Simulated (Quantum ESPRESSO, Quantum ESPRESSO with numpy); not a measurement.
# Carriers in BAs

Aim: where do the bands of BAs have their extrema, how heavy are electrons and holes, and what Seebeck coefficient follows?

Method: DFT LDA, scalar-relativistic, plane waves, GBRV ultrasoft pseudopotentials, in Quantum ESPRESSO 7.5.

Most raw output is cut from this account.

**1. Set-up**

Symmetry: P6_3mc, No. 186, hexagonal system. The conventional cell has a = 3.391 Å, b = 3.391 Å, c = 5.610 Å, α = 90.00°, β = 90.00°, γ = 120.00°. Nearest to B lie 4 As at 2.08 to 2.10 Å. As has 4 B at 2.08 to 2.10 Å nearest. Farther neighbours are not listed.

**2. A first look on a coarse mesh**

A coarse mesh with broad smearing shows cheaply whether there is a gap and how far the cell is from rest. The later settings follow from it.

Contents of probe.in:

```
&CONTROL
  calculation = 'scf'
  prefix      = 'x'
  outdir      = './tmp'
  pseudo_dir  = './pseudo'
  tprnfor     = .true.
  tstress     = .true.
  verbosity   = 'high'
/
&SYSTEM
  ibrav       = 0
  nat         = 4
  ntyp        = 2
  ecutwfc     = 40.0
  ecutrho     = 240.0
  occupations = 'smearing'
  smearing    = 'gaussian'
  degauss     = 0.01
/
&ELECTRONS
  conv_thr         = 1.0d-07
  mixing_beta      = 0.7
  electron_maxstep = 100
/
ATOMIC_SPECIES
 B      10.8100  B.upf
 As     74.9216  As.upf
CELL_PARAMETERS angstrom
     3.390934006    0.000000000    0.000000000
    -1.695467003    2.936634992    0.000000000
     0.000000000    0.000000000    5.609546000
ATOMIC_POSITIONS crystal
 B      0.333333333   0.666666667   0.374676000
 B      0.666666667   0.333333333   0.874676000
 As     0.333333333   0.666666667   0.000323000
 As     0.666666667   0.333333333   0.500323000
K_POINTS automatic
 6 6 4 0 0 0
```

Run with:

```console
> OMP_NUM_THREADS=1 mpirun -n 4 pw.x -nk 4 -in probe.in > probe.out
```

It took 3.5 s on 4 MPI ranks of Intel Xeon Platinum 8488C (Sapphire Rapids), shared host; peak memory 0.08 GiB.

A gap read on the k-mesh alone can miss the band edges.

This step gave:

```yaml
free_energy: -1256.8582 eV
energy_per_atom: -314.2145 eV
volume_per_atom: 13.96 Å³
pressure: -5.903 GPa
gap_on_the_ground_state_mesh: 1.080 eV
```

The cell starts stretched (-5.9 GPa), and the mesh shows a gap of 1.08 eV.

**3. Relaxation**

Band edges move by tens of meV for each per cent of volume, so cell and ions are relaxed before anything is read from the bands.

Contents of relax.in:

```
&CONTROL
  calculation   = 'vc-relax'
  prefix        = 'x'
  outdir        = './tmp'
  pseudo_dir    = './pseudo'
  tprnfor       = .true.
  tstress       = .true.
  forc_conv_thr = 2.0d-05
  etot_conv_thr = 1.0d-07
  nstep         = 40
/
&SYSTEM
  ibrav       = 0
  nat         = 4
  ntyp        = 2
  ecutwfc     = 40.0
  ecutrho     = 240.0
  occupations = 'fixed'
  nbnd        = 10
/
&ELECTRONS
  conv_thr         = 1.0d-11
  mixing_beta      = 0.7
  electron_maxstep = 100
/
&IONS
/
&CELL
  press_conv_thr = 0.1
/
ATOMIC_SPECIES
 B      10.8100  B.upf
 As     74.9216  As.upf
CELL_PARAMETERS angstrom
     3.390934006    0.000000000    0.000000000
    -1.695467003    2.936634992    0.000000000
     0.000000000    0.000000000    5.609546000
ATOMIC_POSITIONS crystal
 B      0.333333333   0.666666667   0.374676000
 B      0.666666667   0.333333333   0.874676000
 As     0.333333333   0.666666667   0.000323000
 As     0.666666667   0.333333333   0.500323000
K_POINTS automatic
 9 9 4 0 0 0
```

Run with:

```console
> OMP_NUM_THREADS=1 mpirun -n 4 pw.x -nk 4 -in relax.in > relax.out
```

It took 20 s on 4 MPI ranks; peak memory 0.08 GiB.

The steps of the relaxation:

```csv
step,energy less that of the first step (eV),largest force (eV/Å),volume (Å³)
1,0.0000,0.0065,55.86
2,-0.0416,0.0153,54.19
3,-0.0460,0.0103,53.41
4,-0.0460,0.0048,53.46
5,-0.0460,0.0019,53.46
6,-0.0460,0.0000,53.46
7,-0.0451,0.0000,53.46
```

```csv
"conventional cell, symmetrised",before,after,change
a (Å),3.391,3.341,-1.5 %
b (Å),3.391,3.341,-1.5 %
c (Å),5.610,5.531,-1.4 %
volume (Å³/atom),13.96,13.36,-4.3 %
```

The relaxed structure:

```cif
data_structure
_symmetry_space_group_name_H-M 'P 1'
_symmetry_Int_Tables_number 1
_cell_length_a 3.3406
_cell_length_b 3.3406
_cell_length_c 5.5315
_cell_angle_alpha 90.000
_cell_angle_beta 90.000
_cell_angle_gamma 120.000
_cell_volume 53.46
loop_
_atom_site_label
_atom_site_type_symbol
_atom_site_fract_x
_atom_site_fract_y
_atom_site_fract_z
_atom_site_occupancy
B1 B 0.33333 0.66667 0.37455 1
B2 B 0.66667 0.33333 0.87455 1
As3 As 0.33333 0.66667 0.00045 1
As4 As 0.66667 0.33333 0.50045 1
```

Numbers from this step:

- free energy: -1256.9244 eV
- energy per atom: -314.2311 eV
- volume per atom: 13.36 Å³
- pressure: -0.01400 GPa
- gap on the ground-state mesh: 1.083 eV

The relaxation ends with a largest force of 1.3e-5 eV/Å.

**4. Ground state**

The self-consistent density of the unstrained cell, on which its band runs build.

Contents of scf.in:

```
&CONTROL
  calculation = 'scf'
  prefix      = 'x'
  outdir      = './tmp'
  pseudo_dir  = './pseudo'
  tprnfor     = .true.
  tstress     = .true.
/
&SYSTEM
  ibrav       = 0
  nat         = 4
  ntyp        = 2
  ecutwfc     = 40.0
  ecutrho     = 240.0
  occupations = 'fixed'
  nbnd        = 10
/
&ELECTRONS
  conv_thr         = 1.0d-12
  mixing_beta      = 0.7
  electron_maxstep = 100
/
ATOMIC_SPECIES
 B      10.8100  B.upf
 As     74.9216  As.upf
CELL_PARAMETERS angstrom
     3.340624229    0.000000000    0.000000000
    -1.670312115    2.893065447    0.000000000
     0.000000000    0.000000000    5.531452361
ATOMIC_POSITIONS crystal
 B      0.333333333   0.666666667   0.374548370
 B      0.666666667   0.333333333   0.874548370
 As     0.333333333   0.666666667   0.000450630
 As     0.666666667   0.333333333   0.500450630
K_POINTS automatic
 9 9 4 0 0 0
```

Run with:

```console
> OMP_NUM_THREADS=1 mpirun -n 4 pw.x -nk 4 -in scf.in > scf.out
```

It took 5.4 s on 4 MPI ranks; peak memory 0.08 GiB.

At this level the gap is 1.08 eV on the k-mesh of the self-consistent run, which can miss the band edges.

**5. Band mesh and path**

Transport needs the bands over the whole zone. They are solved at fixed density on 24×24×10 points, with empty bands.

nscf.in, as its differences from scf.in of step 4:

```diff
@@ -1,3 +1,4 @@
 &CONTROL
-  calculation = 'scf'
+  verbosity = 'high'
+  calculation = 'nscf'
   prefix      = 'x'
@@ -5,6 +6,5 @@
   pseudo_dir  = './pseudo'
-  tprnfor     = .true.
-  tstress     = .true.
 /
 &SYSTEM
+  nbnd = 18
   ibrav       = 0
@@ -15,5 +15,6 @@
   occupations = 'fixed'
-  nbnd        = 10
 /
 &ELECTRONS
+  diago_full_acc = .true.
+  diago_thr_init = 1.0d-9
   conv_thr         = 1.0d-12
@@ -35,2 +36,2 @@
 K_POINTS automatic
- 9 9 4 0 0 0
+ 24 24 10 0 0 0
```

Run with:

```console
> OMP_NUM_THREADS=1 mpirun -n 4 pw.x -nk 4 -in nscf.in > nscf.out
```

Wall time 30 s (4 MPI ranks); peak memory 0.08 GiB.

This step gave:

```yaml
gap_on_the_band_mesh: 1.043 eV
```

**6. Bands along a path**

Eigenvalues along a path through the zone show the dispersion between the points of the mesh.

A path through the symmetry points, for the eye.

bands.in, as its differences from nscf.in of step 5:

```diff
@@ -2,3 +2,3 @@
   verbosity = 'high'
-  calculation = 'nscf'
+  calculation = 'bands'
   prefix      = 'x'
@@ -35,3 +35,12 @@
  As     0.666666667   0.333333333   0.500450630
-K_POINTS automatic
- 24 24 10 0 0 0
+K_POINTS crystal
+ 75
+   0.000000000  0.000000000  0.000000000 1
+   0.062500000  0.000000000  0.000000000 1
+   0.125000000  0.000000000  0.000000000 1
+   0.187500000  0.000000000  0.000000000 1
+   0.250000000  0.000000000  0.000000000 1
+   0.312500000  0.000000000  0.000000000 1
+   0.375000000  0.000000000  0.000000000 1
+   0.437500000  0.000000000  0.000000000 1
+      [... 67 more points cut here ...]
```

Run with:

```console
> OMP_NUM_THREADS=1 mpirun -n 4 pw.x -nk 4 -in bands.in > bands.out
```

Elapsed: 7.6 s, on 4 MPI ranks; peak memory 0.08 GiB; 30 s of CPU time.

The electronic bands at the labelled points (eV, zero at the Fermi or highest occupied level of the dense run; v1 is the highest filled band, c1 the lowest empty one):

```csv
point,v4,v3,v2,v1,c1,c2,c3,c4
Γ,-2.12,-0.40,0.00,0.00,2.27,2.72,2.72,3.10
halfway,-3.79,-3.47,-1.87,-1.26,1.68,3.94,4.33,4.43
M,-6.30,-4.33,-4.11,-2.09,1.04,3.71,4.17,4.58
halfway,-6.34,-5.46,-4.23,-3.50,2.09,3.34,5.50,6.08
K,-7.26,-4.92,-4.92,-4.68,1.17,6.23,6.23,7.60
halfway,-4.79,-4.07,-2.24,-2.10,3.02,3.49,4.32,4.74
Γ,-2.12,-0.40,0.00,0.00,2.27,2.72,2.72,3.10
halfway,-1.91,-1.91,-0.48,-0.48,2.45,3.20,3.20,3.46
A,-1.29,-1.29,-1.29,-1.29,2.94,2.94,4.18,4.18
halfway,-3.98,-3.98,-2.59,-2.59,2.34,2.34,5.01,5.01
L,-3.44,-3.44,-3.38,-3.38,1.73,1.73,2.73,2.73
halfway,-5.09,-5.09,-3.05,-3.05,2.51,2.51,4.24,4.24
H,-6.28,-6.28,-2.88,-2.88,2.76,2.76,4.82,4.82
halfway,-3.89,-3.89,-3.59,-3.59,3.48,3.48,4.82,4.82
A,-1.29,-1.29,-1.29,-1.29,2.94,2.94,4.18,4.18
jump to L,-3.44,-3.44,-3.38,-3.38,1.73,1.73,2.73,2.73
halfway,-5.16,-4.09,-3.31,-2.57,1.29,2.16,3.62,4.91
M,-6.30,-4.33,-4.11,-2.09,1.04,3.71,4.17,4.58
jump to H,-6.28,-6.28,-2.88,-2.88,2.76,2.76,4.82,4.82
halfway,-7.00,-5.27,-3.90,-3.90,2.30,4.29,4.29,7.24
K,-7.26,-4.92,-4.92,-4.68,1.17,6.23,6.23,7.60
```

The path shows an indirect gap of 1.04 eV (valence top at Γ, conduction bottom at M). The least direct gap is 2.27 eV.

**7. Effective masses**

The curvature is taken from levels at small steps around each extremum, in 13 directions and at two step lengths.

Edit bands.in of step 6 so:

```diff
@@ -36,11 +36,11 @@
 K_POINTS crystal
- 75
-   0.000000000  0.000000000  0.000000000 1
-   0.062500000  0.000000000  0.000000000 1
-   0.125000000  0.000000000  0.000000000 1
-   0.187500000  0.000000000  0.000000000 1
-   0.250000000  0.000000000  0.000000000 1
-   0.312500000  0.000000000  0.000000000 1
-   0.375000000  0.000000000  0.000000000 1
-   0.437500000  0.000000000  0.000000000 1
-      [... 67 more points cut here ...]
+ 159
+   0.000000000 -0.500000000  0.000000000 1
+   0.021267074 -0.510633537  0.000000000 1
+   0.000000000 -0.481582173  0.000000000 1
+   0.000000000 -0.500000000  0.035214319 1
+   0.015038092 -0.494495676  0.000000000 1
+   0.015038092 -0.520542416  0.000000000 1
+   0.015038092 -0.507519046  0.024900284 1
+   0.015038092 -0.507519046 -0.024900284 1
+      [... 151 more points cut here ...]
```

Wall time 14 s (4 MPI ranks); peak memory 0.08 GiB.

Numbers from this step:

| Item | Value |
| --- | --- |
| gap | 1.043 eV |
| least direct gap at the extrema | 2.275 eV |

Principal masses from central differences at 0.008 and 0.03 1/Å; none where several bands meet, where no mass tensor could be fitted or where the gap at the point is too small for a parabola; 0.04 and 0.08 1/Å away from Γ, extrapolated to zero step, since the plane-wave count jumps with k. Band extrema:

```csv
band,point,k1,k2,k3,valleys in the zone,degeneracy,E - E_VBM (eV),direct gap there (eV),m1 (m_e),m2 (m_e),m3 (m_e),DOS mass of one valley (m_e),conductivity mass (m_e),non-parabolicity (1/eV)
conduction,M,0,-0.5,0,3,1,1.043,3.137,0.122,1.21,1.38,0.589,0.309,-
conduction,K,0.3333,0.3333,0,2,1,1.173,5.855,0.243,0.419,0.419,0.35,0.338,-
valence,Γ,0,0,0,1,2,0,2.275,-,-,-,-,-,-
```

Cartesian directions of the cell. Directional masses, by row:

```csv
band,point,branch from the edge,offset from the edge (eV),m along 100 (m_e),m along 010 (m_e),m along 001 (m_e),m along 110 (m_e),m along 101 (m_e),m along 011 (m_e),m along 111 (m_e)
conduction,M,1,0,0.122,1.38,1.21,0.225,0.222,1.29,0.309
conduction,K,1,0,0.419,0.419,0.243,0.419,0.308,0.308,0.338
valence,Γ,1,0,0.53,0.53,0.524,0.53,0.527,0.527,0.528
valence,Γ,2,0,0.162,0.162,0.524,0.162,0.248,0.248,0.211
```

Band alignment, in eV, zero at the valence-band maximum:

```csv
,energy (eV)
conduction M,1.04
conduction K,1.17
valence Γ,0.00
valence Γ,0.00
```

The refined gap is 1.043 eV, 39 meV under the value on the ground-state mesh, which misses an extremum.

**8. Boltzmann transport at constant relaxation time**

The bands are interpolated by star functions and summed on a fine mesh. With rigid bands and one relaxation time τ, the Seebeck coefficient is free of τ and the conductivities scale with it.

This step: DFT LDA, scalar-relativistic, plane waves, GBRV ultrasoft pseudopotentials (Quantum ESPRESSO with numpy post-processing).

This step gave:

| Item | Value |
| --- | --- |
| hole density-of-states mass at 300 K | 0.661 m_e, all valleys |
| electron density-of-states mass at 300 K | 1.13 m_e, all valleys; rough where light |
| gap used | 1.043 eV |

[end of part 1 of 2]

[Launcher and loader lines and one remark on files are left out of these logs.]

[Logs are printed without paths, hosts, clocks, repeated set-up lines and the standing remarks that a program may print on its own settings, such as how far it seeks lower states.]

[Hosts, paths, dates, database ids (printed as entryN), source tags and the programs' standing remarks are cut or masked in the printed files.]
